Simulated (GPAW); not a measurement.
# Cu K-edge XANES of Cu2GeS3 (Cc)

What does one-electron theory with a core hole give for the Cu K edge of Cu2GeS3 (Cc)?

Calculated with GPAW 26.7.0; X-ray absorption from dipole matrix elements to empty bands, plane-wave PAW LDA.

Report form: the programs' logs are mostly left out.

## Step 1: Set-up

Symmetry: Cc, No. 9, monoclinic system. The conventional cell has a = 6.418 Å, b = 11.203 Å, c = 6.440 Å, α = 90.00°, β = 109.07°, γ = 90.00°. Nearest to Ge lie 4 S at 2.21 to 2.35 Å. Nearest to Cu lie 4 S at 2.27 to 2.30 Å. Nearest to Cu lie 4 S at 2.28 to 2.31 Å. Nearest to S lie 2 Cu at 2.30 to 2.31 Å and 2 Ge at 2.32 to 2.35 Å. Nearest to S lie 1 Ge at 2.21 Å and 3 Cu at 2.27 to 2.28 Å. Nearest to S lie 1 Ge at 2.21 Å and 3 Cu at 2.27 to 2.28 Å. Farther neighbours and most contacts between anions are not listed.

## Step 2: The field without a hole

The ground state comes first: it tells whether the system has a gap, which decides how the excited electron is treated.

The input, scf.py:

```python
import numpy as np
from ase import Atoms
from ase.parallel import parprint, paropen
from gpaw import GPAW, PW, FermiDirac, Mixer, MixerDif, setup_paths
from gpaw.test import gen
setup_paths.insert(0, '.')
gen('Cu', name='nch1s', xcname='LDA', corehole=(1, 0, 0), write_xml=True)
from gpaw.mpi import world
world.barrier()

atoms = Atoms('Ge2Cu4S6',
    cell=[[3.20889005, -5.60146578, 0],
     [3.20889005, 5.60146578, 0],
     [-2.10433514, 0, 6.08623479]],
    scaled_positions=[[0.72358907, 0.54871882, 0.37919192],
     [0.54871882, 0.72358907, 0.87919192],
     [0.37284027, 0.86894835, 0.36024284],
     [0.03059565, 0.20058297, 0.36002952],
     [0.86894835, 0.37284027, 0.86024284],
     [0.20058297, 0.03059565, 0.86002952],
     [0.41344061, 0.57796992, 0.4935472],
     [0.57796992, 0.41344061, 0.9935472],
     [0.91580379, 0.08466488, 0.98477142],
     [0.08466488, 0.91580379, 0.48477142],
     [0.25028768, 0.74456001, 0.9872171],
     [0.74456001, 0.25028768, 0.4872171]],
    pbc=True)
atoms.calc = calc = GPAW(legacy_gpaw=True, mode=PW(430), xc='LDA', setups={2: 'nch1s'},
    kpts={'size': (3, 3, 3), 'gamma': True}, occupations=FermiDirac(0.05),
    charge=0, mixer=Mixer(0.1, 5, 50), maxiter=150,
    convergence={'density': 0.0001}, txt='scf.txt')
energy = atoms.get_potential_energy() + calc.get_reference_energy()
ef = calc.get_fermi_level()
out = dict(energy=energy, fermi=ef, forces=atoms.get_forces().tolist())
parprint(f'all-electron energy {energy:.4f} eV, Fermi level {ef:.4f} eV')
ev = np.array([[calc.get_eigenvalues(k, s) for k in range(len(calc.get_ibz_k_points()))] for s in range(calc.get_number_of_spins())])
out['homo'], out['lumo'], out['counts'] = ev[ev < ef].max(), ev[ev > ef].min(), sorted(set((ev < ef).sum((0, 2)).tolist()))
out['filled'] = (ev[:, 0] < ef).sum(1).tolist()
import json
with paropen('out.json', 'w') as f:
    json.dump(out, f)
```

On the command line:

```console
> OMP_NUM_THREADS=1 mpirun -n 4 gpaw python scf.py
```

The job ended after 26 s (4 MPI ranks of Arm Neoverse V2, shared host; peak memory 0.27 GiB).

The mesh shows a gap of only 0.17 eV, so the system is treated as a metal and the core electron is put at the Fermi level (neutral cell).

## Step 3: Cell without a hole, the energy reference

The photon energy needs a difference of total energies, so the cell and mesh of the coming hole run are first run without a hole.

This run holds the same structure in another cell (a 6.455 → 6.418 Å, b 6.455 → 6.440 Å, c 6.440 → 6.455 Å, β 99.3 → 60.2°, γ 120.4 → 109.1°).

The input, scf.py:

```python
import numpy as np
from ase import Atoms
from ase.parallel import parprint, paropen
from gpaw import GPAW, PW, FermiDirac, Mixer, MixerDif, setup_paths
from gpaw.test import gen
setup_paths.insert(0, '.')
gen('Cu', name='nch1s', xcname='LDA', corehole=(1, 0, 0), write_xml=True)
from gpaw.mpi import world
world.barrier()

atoms = Atoms('Ge2Cu4S6',
    cell=[[6.4177801, 0, 0],
     [-2.10433514, 0, 6.08623479],
     [3.20889005, -5.60146578, 0]],
    scaled_positions=[[0.54871882, 0.37919192, 0.17487025],
     [0.72358907, 0.87919192, 0.82512975],
     [0.86894835, 0.36024284, 0.50389192],
     [0.20058297, 0.36002952, 0.83001268],
     [0.37284027, 0.86024284, 0.49610808],
     [0.03059565, 0.86002952, 0.16998732],
     [0.57796992, 0.4935472, 0.83547069],
     [0.41344061, 0.9935472, 0.16452931],
     [0.08466488, 0.98477142, 0.83113891],
     [0.91580379, 0.48477142, 0.16886109],
     [0.74456001, 0.9872171, 0.50572767],
     [0.25028768, 0.4872171, 0.49427233]],
    pbc=True)
atoms.calc = calc = GPAW(legacy_gpaw=True, mode=PW(430), xc='LDA', setups={2: 'nch1s'},
    kpts={'size': (3, 3, 3), 'gamma': True}, occupations=FermiDirac(0.1),
    charge=0, mixer=Mixer(0.1, 5, 50), maxiter=150,
    convergence={'density': 0.0001}, txt='scf.txt')
energy = atoms.get_potential_energy() + calc.get_reference_energy()
ef = calc.get_fermi_level()
out = dict(energy=energy, fermi=ef, forces=atoms.get_forces().tolist())
parprint(f'all-electron energy {energy:.4f} eV, Fermi level {ef:.4f} eV')
ev = np.array([[calc.get_eigenvalues(k, s) for k in range(len(calc.get_ibz_k_points()))] for s in range(calc.get_number_of_spins())])
out['homo'], out['lumo'], out['counts'] = ev[ev < ef].max(), ev[ev > ef].min(), sorted(set((ev < ef).sum((0, 2)).tolist()))
out['filled'] = (ev[:, 0] < ef).sum(1).tolist()
import json
with paropen('out.json', 'w') as f:
    json.dump(out, f)
```

The job ended after 23 s (4 MPI ranks; peak memory 0.27 GiB; 93 s of CPU time).

Reference energy: -358848.589 eV with the cores included.

## Step 4: Spectrum with XCH, Cu atom 3

The holes are 6.4 Å apart. In GPAW the data set carries the hole's charge, so charge=0 means a charged cell and charge=-1 a neutral one. The excited electron is kept in the cell, where it fills the lowest empty states and screens the hole. After the field has converged, empty bands are computed with the density fixed and the dipole matrix elements are summed.

The absorber has 2 S at 2.27 Å, 1 S at 2.28 Å and 1 S at 2.30 Å (tetrahedral, site symmetry 1).

The input, xas.py:

```python
import numpy as np
from ase import Atoms
from ase.parallel import parprint, paropen
from gpaw import GPAW, PW, FermiDirac, Mixer, MixerDif, setup_paths
from gpaw.test import gen
setup_paths.insert(0, '.')
gen('Cu', name='fch1s', xcname='LDA', corehole=(1, 0, 1), write_xml=True)
from gpaw.mpi import world
world.barrier()

atoms = Atoms('Ge2Cu4S6',
    cell=[[6.4177801, 0, 0],
     [-2.10433514, 0, 6.08623479],
     [3.20889005, -5.60146578, 0]],
    scaled_positions=[[0.54871882, 0.37919192, 0.17487025],
     [0.72358907, 0.87919192, 0.82512975],
     [0.86894835, 0.36024284, 0.50389192],
     [0.20058297, 0.36002952, 0.83001268],
     [0.37284027, 0.86024284, 0.49610808],
     [0.03059565, 0.86002952, 0.16998732],
     [0.57796992, 0.4935472, 0.83547069],
     [0.41344061, 0.9935472, 0.16452931],
     [0.08466488, 0.98477142, 0.83113891],
     [0.91580379, 0.48477142, 0.16886109],
     [0.74456001, 0.9872171, 0.50572767],
     [0.25028768, 0.4872171, 0.49427233]],
    pbc=True)
atoms.calc = calc = GPAW(legacy_gpaw=True, mode=PW(430), xc='LDA', setups={2: 'fch1s'},
    kpts={'size': (3, 3, 3), 'gamma': True}, occupations=FermiDirac(0.1),
    charge=-1, mixer=Mixer(0.1, 5, 50), maxiter=150,
    convergence={'density': 0.0001}, txt='scf.txt')
energy = atoms.get_potential_energy() + calc.get_reference_energy()
ef = calc.get_fermi_level()
out = dict(energy=energy, fermi=ef, forces=atoms.get_forces().tolist())
parprint(f'all-electron energy {energy:.4f} eV, Fermi level {ef:.4f} eV')
ev = np.array([[calc.get_eigenvalues(k, s) for k in range(len(calc.get_ibz_k_points()))] for s in range(calc.get_number_of_spins())])
out['homo'], out['lumo'], out['counts'] = ev[ev < ef].max(), ev[ev > ef].min(), sorted(set((ev < ef).sum((0, 2)).tolist()))
out['filled'] = (ev[:, 0] < ef).sum(1).tolist()

from ase.units import Ha
from gpaw.xas import dipole_matrix_elements
nb = int(calc.get_number_of_electrons() / 2) + 133
top, nb = nb, nb + 8 + nb // 12
nscf = calc.fixed_density(kpts={'size': (3, 3, 3), 'gamma': True}, nbands=nb,
    convergence={'bands': top, 'eigenstates': 1e-5}, maxiter=60, txt='nscf.txt')
cell = atoms.cell.array
ops = [cell.T @ U.T @ np.linalg.inv(cell.T) for U in nscf.wfs.kd.symmetry.op_scc]
E = np.arange(-6, 34, 0.1)
fwhm = np.interp(E, [4, 25], [1.55, 3.5])
Y, X, zero, highest = 0, 0, 1e9, 1e9
for spin in range(nscf.get_number_of_spins()):
    wfs = nscf.wfs
    A = dipole_matrix_elements(wfs.setups[2])
    eps = np.zeros((wfs.kd.nibzkpts, nb))
    d = np.zeros((3, A.shape[1], wfs.kd.nibzkpts, nb), complex)
    for kpt in wfs.kpt_u:
        if kpt.s == spin and 2 in kpt.P_ani:
            eps[kpt.k] = kpt.eps_n * Ha
            d[:, :, kpt.k] = (kpt.weight * wfs.nspins / 2) ** 0.5 * np.inner(A, kpt.P_ani[2])
    world.sum(eps)
    world.sum(d)
    T = np.einsum('amkn,bmkn->abkn', d, d.conj()).real
    T = sum(np.einsum('ai,ijkn,bj->abkn', R, T, R) for R in ops) / len(ops)
    empty = eps > ef
    zero, highest = min(zero, eps[empty].min()), min(highest, eps[:, top - 1].min())
    lines = [(eps, T, empty)] if spin == 0 else lines + [(eps, T, empty)]
for eps, T, empty in lines:
    f = np.einsum('aakn->akn', T).reshape(3, -1)
    x = eps.ravel() - zero
    w = np.interp(x, E, fwhm) / 2.35482
    g = np.exp(-0.5 * ((E[:, None] - x) / w) ** 2) / (w * (2 * np.pi) ** 0.5)
    Y = Y + (f * empty.ravel()) @ g.T
    X = X + (f * ~empty.ravel()) @ g.T
out.update(E=E.round(2).tolist(), xas=Y.tolist(), xes=X.tolist(), zero=zero, valid=highest - zero, nk=len(eps), nb=nb)
for i in range(0, len(E), 10):
    parprint(f'{E[i]:7.2f}', *(f'{v:10.3e}' for v in Y[:, i]))
import json
with paropen('out.json', 'w') as f:
    json.dump(out, f)
```

On the command line:

```console
> OMP_NUM_THREADS=1 mpirun -n 4 gpaw python xas.py
```

Run time: 92 s. Hardware: 4 MPI ranks; peak memory 0.4 GiB; 6.1 min of CPU time.

The Cu K spectrum, Cu atom 3, excited-electron core hole (neutral cell) (energy from the lowest empty level; intensity scaled to a mean of 1 over the first 20 eV; polarised curves are means over the symmetry-equivalent atoms):

| E (eV) | isotropic | ε ∥ x | ε ∥ y | ε ∥ z |
| --- | --- | --- | --- | --- |
| -2.0 | 0.00 | 0.00 | 0.00 | 0.00 |
| -1.5 | 0.00 | 0.00 | 0.00 | 0.00 |
| -1.0 | 0.01 | 0.01 | 0.02 | 0.01 |
| -0.5 | 0.04 | 0.02 | 0.06 | 0.04 |
| 0.0 | 0.09 | 0.06 | 0.12 | 0.08 |
| 0.5 | 0.15 | 0.14 | 0.18 | 0.15 |
| 1.0 | 0.24 | 0.24 | 0.25 | 0.24 |
| 1.5 | 0.34 | 0.34 | 0.33 | 0.34 |
| 2.0 | 0.42 | 0.41 | 0.42 | 0.42 |
| 2.5 | 0.52 | 0.53 | 0.54 | 0.49 |
| 3.0 | 0.69 | 0.73 | 0.72 | 0.60 |
| 3.5 | 0.94 | 1.03 | 0.96 | 0.82 |
| 4.0 | 1.21 | 1.32 | 1.21 | 1.11 |
| 4.5 | 1.42 | 1.50 | 1.38 | 1.37 |
| 5.0 | 1.49 | 1.52 | 1.47 | 1.48 |
| 5.5 | 1.41 | 1.37 | 1.43 | 1.44 |
| 6.0 | 1.24 | 1.14 | 1.27 | 1.31 |
| 6.5 | 1.06 | 0.96 | 1.07 | 1.13 |
| 7.0 | 0.94 | 0.90 | 0.95 | 0.98 |
| 7.5 | 0.93 | 0.93 | 0.94 | 0.92 |
| 8.0 | 0.99 | 1.01 | 0.99 | 0.96 |
| 8.5 | 1.04 | 1.06 | 1.02 | 1.04 |
| 9.0 | 1.04 | 1.05 | 1.00 | 1.06 |
| 9.5 | 0.98 | 0.99 | 0.96 | 1.00 |
| 10.0 | 0.93 | 0.92 | 0.94 | 0.94 |
| 10.5 | 0.95 | 0.92 | 0.99 | 0.94 |
| 11.0 | 1.03 | 1.00 | 1.09 | 1.00 |
| 11.5 | 1.12 | 1.11 | 1.17 | 1.08 |
| 12.0 | 1.16 | 1.17 | 1.17 | 1.13 |
| 12.5 | 1.14 | 1.15 | 1.12 | 1.14 |
| 13.0 | 1.09 | 1.10 | 1.06 | 1.11 |
| 13.5 | 1.05 | 1.05 | 1.04 | 1.07 |
| 14.0 | 1.05 | 1.04 | 1.06 | 1.04 |
| 14.5 | 1.07 | 1.06 | 1.10 | 1.04 |
| 15.0 | 1.10 | 1.10 | 1.13 | 1.06 |
| 15.5 | 1.13 | 1.14 | 1.15 | 1.11 |
| 16.0 | 1.17 | 1.17 | 1.16 | 1.17 |
| 16.5 | 1.20 | 1.20 | 1.18 | 1.21 |
| 17.0 | 1.21 | 1.21 | 1.18 | 1.23 |
| 17.5 | 1.20 | 1.21 | 1.17 | 1.22 |
| 18.0 | 1.18 | 1.19 | 1.15 | 1.19 |
| 18.5 | 1.16 | 1.17 | 1.14 | 1.16 |
| 19.0 | 1.14 | 1.15 | 1.13 | 1.14 |
| 19.5 | 1.13 | 1.13 | 1.12 | 1.13 |
| 20.0 | 1.12 | 1.11 | 1.11 | 1.12 |
| 20.5 | 1.10 | 1.10 | 1.10 | 1.10 |
| 21.0 | 1.08 | 1.08 | 1.07 | 1.09 |
| 21.5 | 1.06 | 1.05 | 1.05 | 1.07 |
| 22.0 | 1.03 | 1.03 | 1.02 | 1.04 |
| 22.5 | 1.01 | 1.00 | 1.01 | 1.02 |
| 23.0 | 0.99 | 0.98 | 0.99 | 1.00 |
| 23.5 | 0.98 | 0.97 | 0.98 | 0.97 |
| 24.0 | 0.96 | 0.96 | 0.98 | 0.95 |
| 24.5 | 0.95 | 0.96 | 0.97 | 0.94 |
| 25.0 | 0.95 | 0.96 | 0.96 | 0.93 |
| 25.5 | 0.95 | 0.97 | 0.96 | 0.94 |
| 26.0 | 0.97 | 0.98 | 0.96 | 0.96 |
| 26.5 | 0.98 | 0.99 | 0.98 | 0.98 |
| 27.0 | 1.00 | 1.00 | 1.00 | 1.00 |
| 27.5 | 1.03 | 1.02 | 1.03 | 1.02 |
| 28.0 | 1.06 | 1.04 | 1.07 | 1.05 |
| 28.5 | 1.09 | 1.07 | 1.12 | 1.09 |
| 29.0 | 1.14 | 1.11 | 1.17 | 1.14 |
| 29.5 | 1.18 | 1.15 | 1.20 | 1.19 |
| 30.0 | 1.22 | 1.20 | 1.23 | 1.24 |

Main maxima below 29 eV (height): 5.0 eV (1.49), 8.8 eV (1.05), 12.0 eV (1.16) and 17.0 eV (1.21). A K edge sees empty p states on the absorber.

The total-energy difference is 8991.72 eV. One term is added: -29.79 eV, since the hole is spin-paired here and a spin-polarised one costs that much less in the free atom (computed apart). The photon energy is then 8961.93 eV. The tabulated edge of the element is 8979 eV. The functional leaves an error in such absolute values: in the free atom LDA prices this hole 18.3 eV below PBE (computed apart), and PBE is itself good to a few eV.

## Step 5: Spectrum with XCH, Cu atom 4

The holes are 6.4 Å apart. The excited electron is kept in the cell, where it fills the lowest empty states and screens the hole. After the field has converged, empty bands are computed with the density fixed and the dipole matrix elements are summed.

The absorber has 3 S at 2.28 Å and 1 S at 2.31 Å (tetrahedral, site symmetry 1).

xas.py: that of step 4 with these lines changed.

```diff
@@ -27,3 +27,3 @@
     pbc=True)
-atoms.calc = calc = GPAW(legacy_gpaw=True, mode=PW(430), xc='LDA', setups={2: 'fch1s'},
+atoms.calc = calc = GPAW(legacy_gpaw=True, mode=PW(430), xc='LDA', setups={3: 'fch1s'},
     kpts={'size': (3, 3, 3), 'gamma': True}, occupations=FermiDirac(0.1),
@@ -52,3 +52,3 @@
     wfs = nscf.wfs
-    A = dipole_matrix_elements(wfs.setups[2])
+    A = dipole_matrix_elements(wfs.setups[3])
     eps = np.zeros((wfs.kd.nibzkpts, nb))
@@ -56,5 +56,5 @@
     for kpt in wfs.kpt_u:
-        if kpt.s == spin and 2 in kpt.P_ani:
+        if kpt.s == spin and 3 in kpt.P_ani:
             eps[kpt.k] = kpt.eps_n * Ha
-            d[:, :, kpt.k] = (kpt.weight * wfs.nspins / 2) ** 0.5 * np.inner(A, kpt.P_ani[2])
+            d[:, :, kpt.k] = (kpt.weight * wfs.nspins / 2) ** 0.5 * np.inner(A, kpt.P_ani[3])
     world.sum(eps)
```

The job ended after 93 s (4 MPI ranks; peak memory 0.4 GiB; 6.2 min of CPU time).

The Cu K spectrum, Cu atom 4, excited-electron core hole (neutral cell) (energy from the lowest empty level; intensity scaled to a mean of 1 over the first 20 eV; polarised curves are means over the symmetry-equivalent atoms):

| E (eV) | isotropic | ε ∥ x | ε ∥ y | ε ∥ z |
| --- | --- | --- | --- | --- |
| -2.0 | 0.00 | 0.00 | 0.00 | 0.00 |
| -1.0 | 0.01 | 0.02 | 0.01 | 0.01 |
| 0.0 | 0.08 | 0.12 | 0.06 | 0.06 |
| 1.0 | 0.24 | 0.31 | 0.20 | 0.22 |
| 2.0 | 0.43 | 0.50 | 0.35 | 0.44 |
| 3.0 | 0.69 | 0.74 | 0.68 | 0.64 |
| 4.0 | 1.22 | 1.33 | 1.21 | 1.11 |
| 5.0 | 1.46 | 1.45 | 1.48 | 1.46 |
| 6.0 | 1.26 | 1.19 | 1.25 | 1.34 |
| 7.0 | 0.99 | 1.02 | 0.89 | 1.05 |
| 8.0 | 0.97 | 1.00 | 0.95 | 0.95 |
| 9.0 | 1.01 | 0.98 | 1.05 | 0.98 |
| 10.0 | 0.96 | 0.89 | 1.02 | 0.97 |
| 11.0 | 1.07 | 1.02 | 1.08 | 1.10 |
| 12.0 | 1.13 | 1.14 | 1.13 | 1.11 |
| 13.0 | 1.05 | 1.05 | 1.06 | 1.03 |
| 14.0 | 1.06 | 1.05 | 1.06 | 1.07 |
| 15.0 | 1.13 | 1.15 | 1.12 | 1.12 |
| 16.0 | 1.16 | 1.20 | 1.15 | 1.14 |
| 17.0 | 1.17 | 1.20 | 1.17 | 1.16 |
| 18.0 | 1.16 | 1.15 | 1.18 | 1.17 |
| 19.0 | 1.16 | 1.12 | 1.15 | 1.19 |
| 20.0 | 1.13 | 1.11 | 1.12 | 1.15 |
| 21.0 | 1.07 | 1.07 | 1.08 | 1.05 |
| 22.0 | 1.01 | 1.02 | 1.01 | 0.99 |
| 23.0 | 0.98 | 0.98 | 0.96 | 0.98 |
| 24.0 | 0.97 | 0.98 | 0.95 | 0.97 |
| 25.0 | 0.96 | 0.97 | 0.96 | 0.96 |
| 26.0 | 0.97 | 0.98 | 0.97 | 0.96 |
| 27.0 | 0.99 | 1.00 | 1.00 | 0.97 |
| 28.0 | 1.05 | 1.04 | 1.07 | 1.03 |
| 29.0 | 1.14 | 1.10 | 1.17 | 1.16 |
| 30.0 | 1.23 | 1.17 | 1.26 | 1.27 |

Main maxima below 29 eV (height): 5.0 eV (1.46), 8.8 eV (1.01), 11.8 eV (1.13) and 16.8 eV (1.17). 

The total-energy difference is 8991.71 eV. With the free-atom term of -29.79 eV for this edge, the photon energy is 8961.92 eV.

## Step 6: Spectrum with XCH, Cu atom 3

Another set-up is tried: limit of SCF steps to 8.

xas.py: that of step 5 with these lines changed.

```diff
@@ -27,5 +27,5 @@
     pbc=True)
-atoms.calc = calc = GPAW(legacy_gpaw=True, mode=PW(430), xc='LDA', setups={3: 'fch1s'},
+atoms.calc = calc = GPAW(legacy_gpaw=True, mode=PW(430), xc='LDA', setups={2: 'fch1s'},
     kpts={'size': (3, 3, 3), 'gamma': True}, occupations=FermiDirac(0.1),
-    charge=-1, mixer=Mixer(0.1, 5, 50), maxiter=150,
+    charge=-1, mixer=Mixer(0.1, 5, 50), maxiter=8,
     convergence={'density': 0.0001}, txt='scf.txt')
@@ -52,3 +52,3 @@
     wfs = nscf.wfs
-    A = dipole_matrix_elements(wfs.setups[3])
+    A = dipole_matrix_elements(wfs.setups[2])
     eps = np.zeros((wfs.kd.nibzkpts, nb))
@@ -56,5 +56,5 @@
     for kpt in wfs.kpt_u:
-        if kpt.s == spin and 3 in kpt.P_ani:
+        if kpt.s == spin and 2 in kpt.P_ani:
             eps[kpt.k] = kpt.eps_n * Ha
-            d[:, :, kpt.k] = (kpt.weight * wfs.nspins / 2) ** 0.5 * np.inner(A, kpt.P_ani[3])
+            d[:, :, kpt.k] = (kpt.weight * wfs.nspins / 2) ** 0.5 * np.inner(A, kpt.P_ani[2])
     world.sum(eps)
```

Wall time 25 s (4 MPI ranks); peak memory 0.26 GiB.

The step limit was set too low: the run stopped before it met its threshold, however near it may have come, and gives no result to build on.

## Step 7: The sites side by side

| atom | surroundings | onset shift (eV) | energy of the highest intensity below 24 eV |
| --- | --- | --- | --- |
| 3 | 2 S at 2.27 Å, 1 S at 2.28 Å and 1 S at 2.30 Å (tetrahedral, site symmetry 1) | +0.00 | 5.0 |
| 4 | 3 S at 2.28 Å and 1 S at 2.31 Å (tetrahedral, site symmetry 1) | -0.01 | 5.0 |

On one energy scale, from the first site's zero:

| E (eV) | atom 3 | atom 4 |
| --- | --- | --- |
| -2.0 | 0.00 | 0.00 |
| -1.0 | 0.01 | 0.01 |
| 0.0 | 0.09 | 0.08 |
| 1.0 | 0.24 | 0.25 |
| 2.0 | 0.42 | 0.43 |
| 3.0 | 0.69 | 0.69 |
| 4.0 | 1.21 | 1.22 |
| 5.0 | 1.49 | 1.46 |
| 6.0 | 1.24 | 1.26 |
| 7.0 | 0.94 | 0.98 |
| 8.0 | 0.99 | 0.97 |
| 9.0 | 1.04 | 1.00 |
| 10.0 | 0.93 | 0.96 |
| 11.0 | 1.03 | 1.07 |
| 12.0 | 1.16 | 1.13 |
| 13.0 | 1.09 | 1.05 |
| 14.0 | 1.05 | 1.06 |
| 15.0 | 1.10 | 1.13 |
| 16.0 | 1.17 | 1.16 |
| 17.0 | 1.21 | 1.17 |
| 18.0 | 1.18 | 1.16 |
| 19.0 | 1.14 | 1.16 |
| 20.0 | 1.12 | 1.13 |
| 21.0 | 1.08 | 1.06 |
| 22.0 | 1.03 | 1.01 |
| 23.0 | 0.99 | 0.98 |
| 24.0 | 0.96 | 0.97 |
| 25.0 | 0.95 | 0.96 |
| 26.0 | 0.97 | 0.97 |
| 27.0 | 1.00 | 0.99 |
| 28.0 | 1.06 | 1.05 |
| 29.0 | 1.14 | 1.14 |

## Step 8: Summary of results

| Item | Value |
| --- | --- |
| absorber and edge | Cu K, atom 3 of the ground-state input (counted from 1) |
| surroundings | 2 S at 2.27 Å, 1 S at 2.28 Å and 1 S at 2.30 Å (tetrahedral, site symmetry 1) |
| highest intensity below 24 eV | 5.0 eV above the zero, height 1.49 |
| photon energy of the zero, with the added terms | 8961.9 eV (raw 8991.7 eV; LDA puts this hole about 18 eV below PBE, itself good to a few eV) |

What this shows: The Cu K edge of atom 3, with 2 S at 2.27 Å, 1 S at 2.28 Å and 1 S at 2.30 Å (tetrahedral, site symmetry 1), has its highest intensity of the first 24 eV at 5.0 eV above the zero, near 8967 eV in photon energy (LDA puts this hole about 18 eV below PBE, itself good to a few eV), 1.5 times the mean level of the first 20 eV (Gaussian full width 1.55 eV up to 4 eV, rising linearly to 3.5 eV at 25 eV). The Cu K spectra of the 2 sites differ in shape by up to 2 % r.m.s. after the best shift, and their zeros spread over 0.01 eV. 1 further run of this session is left out of this account as redundant. The script folds with a Gaussian, whereas the core hole's own line is a Lorentzian, so the onset is too steep and the first peak too high. The unit cell's mesh shows no gap over 0.35 eV. That is right for a metallic compound; for a small-gap or correlated insulator it would be the fault of the functional or of the assumed magnetic order, and the hole would be screened too well. The holes are only 6.4 Å apart, so the shape is probably not converged with cell size; no larger cell was run here. The mesh is coarse (0.39 Å⁻¹ between points), so small maxima may be mesh ripples. Lifetime broadening is put in by hand, and intensities beyond about 20 eV depend on it and on the partial waves. The structure is a computed Materials Project entry and may be a hypothetical form.

[Logs are printed without paths, hosts, clocks, repeated set-up lines and the standing remarks that a program may print on its own settings, such as how far it seeks lower states.]

[Hosts, paths, dates, database ids (printed as entryN), source tags and the programs' standing remarks are cut or masked in the printed files.]

[Lists of maxima count a maximum above −3 eV only where it reaches 4 % of the highest in the window and stands out from its surroundings by 2 % of it (1.5 % where it reaches 55 %); shoulders and weaker maxima are passed over, and of the rest the first, up to two pre-edge ones and the few strongest are named.]
